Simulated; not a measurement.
All by the program, LDA, independent particles, without spin-orbit coupling, without spin polarisation; meshes and broadenings differ.

Question: Order these by electronic dielectric constant ε∞ (mean of the axes), highest first.
A. TePb (Fm-3m), 33.7 Å³ an atom
B. SiC (F-43m), 10.3 Å³ an atom
C. GaAs (F-43m), 22.6 Å³ an atom
D. AlAs (F-43m), 22.7 Å³ an atom

Answer: A (32.11), C (15.88), D (10.33), B (7.30).

For reference: AlAs, least direct gap 1.85 eV, ε∞ = 10.33 along the first axis, strongest peak along the first axis at 4.16 eV; GaAs, least direct gap 0.28 eV, ε∞ = 15.88 along the first axis, strongest peak along the first axis at 4.14 eV; SiC, least direct gap 4.51 eV, ε∞ = 7.30 along the first axis, strongest peak along the first axis at 6.81 eV; TePb, least direct gap 0.65 eV, ε∞ = 32.11 along the first axis, strongest peak along the first axis at 1.82 eV.

Wall times in the study that this comes from, which may hold more runs than are used here (2 atoms, cutoff 420 eV), on shared hosts:

| run | level | formula | k-mesh | dense mesh | hardware | wall time |
| --- | --- | --- | --- | --- | --- | --- |
| SCF and bands | PBE | AlAs | 7×7×7 | – | 4 threads of Intel Xeon 6975P-C (Granite Rapids) | 1.7 s |
| SCF and optical response | LDA | AlAs | 7×7×7 | 8×8×8 | 4 threads of Intel Xeon 6975P-C (Granite Rapids) | 2.5 s |
| SCF and bands | PBE | GaAs | 7×7×7 | – | 4 threads of Intel Xeon Platinum 8488C (Sapphire Rapids) | 2.3 s |
| SCF and optical response | LDA | GaAs | 7×7×7 | 8×8×8 | 4 threads of Intel Xeon Platinum 8488C (Sapphire Rapids) | 10 s |
| SCF and bands | PBE | SiC | 9×9×9 | – | 4 threads of Intel Xeon Platinum 8488C (Sapphire Rapids) | 0.45 s |
| SCF and optical response | LDA | SiC | 9×9×9 | 10×10×10 | 4 threads of Intel Xeon Platinum 8488C (Sapphire Rapids) | 1.9 s |
| SCF and bands | PBE | TePb | 6×6×6 | – | 4 threads of AMD EPYC 9R14 (Zen 4) | 0.78 s |
| SCF and optical response | LDA | TePb | 6×6×6 | 8×8×8 | 4 threads of AMD EPYC 9R14 (Zen 4) | 18 s |
